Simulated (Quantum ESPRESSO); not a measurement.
# Sr (Strontium): heat capacity C_V against temperature, fitted and tested on a withheld row

System: Sr (Strontium), 1 Sr in the cell, space group Fm-3m. Cell as run: a = 4.091, b = 4.091, c = 4.091 Å, angles 60.0, 60.0, 60.0°, 1 atoms. From the study “Sr (Strontium): phonons by linear response”.

Method: DFT LDA, scalar-relativistic, plane waves, PseudoDojo norm-conserving pseudopotentials (Quantum ESPRESSO 7.5). Settings shared by all rows: cutoff 75 Ry, 12×12×12 k-mesh, Gaussian occupations, smearing width 0.002 Ry, 4×4×4 q-mesh, acoustic sum rule “simple”, DOS mesh 13×13×13. These are harmonic frequencies at zero temperature: anharmonic shifts and linewidths and thermal expansion are left out.

Harmonic thermodynamic functions per atom, summed over the density of states scaled to three modes an atom; melting is ignored.

The table, with one value held back:

```csv
temperature (K),heat capacity C_V (J/mol-atom/K)
0,0.00
50,17.16
100,22.56
200,24.31
300,?
400,24.78
500,24.84
600,24.87
700,24.89
800,24.90
900,24.91
1000,24.92
```

Q: Fit the rows given and predict the heat capacity C_V at temperature = 300 K.

**Law.** At high temperature the harmonic heat capacity approaches 3R as C_V = 3R (1 − Θ²/20T² + b/T⁴), a parabola in 1/T², with Θ the second-moment Debye temperature. Only rows above 0.85 × 3R are used. In symbols, C_V = c0 + c1 w + c2 w², w = 10⁴/T², with heat capacity C_V in J/mol-atom/K.

**Fit.** Least squares on 9 rows gives c0 = 24.9423, c1 = -2.5807 and c2 = 0.19845.

```csv
temperature (K),w,computed,fit,computed − fit
100,1,22.56,22.560,0.000
200,0.25,24.31,24.310,0.000
400,0.0625,24.78,24.782,-0.002
500,0.04,24.84,24.839,0.001
600,0.027778,24.87,24.871,-0.001
700,0.020408,24.89,24.890,0.000
800,0.015625,24.90,24.902,-0.002
900,0.012346,24.91,24.910,0.000
1000,0.01,24.92,24.917,0.003
```

The intercept, 24.94, stands against 3R = 24.94 J/(mol K). From the linear term, Θ = √(−20 × 10⁴ c1 / c0) = 144 K.

**Prediction.** At temperature = 300 K, w = 0.11111, so the law predicts 24.658 J/mol-atom/K. The computed value is 24.66 J/mol-atom/K, within one unit of its last digit of the prediction. The row lies between fitted rows, so this is an interpolation. The miss is of the size of the rounding of the printed values.

Wall times in the study that this comes from, which may hold more runs than are used here (LDA, Sr, 1 atom, k-mesh 12×12×12, cutoff 75 Ry), on shared hosts:

| program | run | q-mesh | hardware | wall time |
| --- | --- | --- | --- | --- |
| Quantum ESPRESSO's pw.x | SCF | – | 4 MPI ranks of Intel Xeon Platinum 8488C (Sapphire Rapids) | 8.2 s |
| Quantum ESPRESSO's ph.x | phonons by linear response | 4×4×4 | 4 MPI ranks of Intel Xeon Platinum 8488C (Sapphire Rapids) | 37 min |
| Quantum ESPRESSO's matdyn.x | phonon density of states | 4×4×4 | 1 thread of Intel Xeon Platinum 8488C (Sapphire Rapids) | 1.6 s |

Each time is that of one step. Some steps read the files of earlier runs, which need not all be listed here.

[Host names and launcher messages were left out of these logs when they were recorded.]

[Logs are printed without paths, hosts, clocks, repeated set-up lines and the standing remarks that a program may print on its own settings, such as how far it seeks lower states.]

[Hosts, paths, dates, database ids (printed as entryN), source tags and the programs' standing remarks are cut or masked in the printed files.]
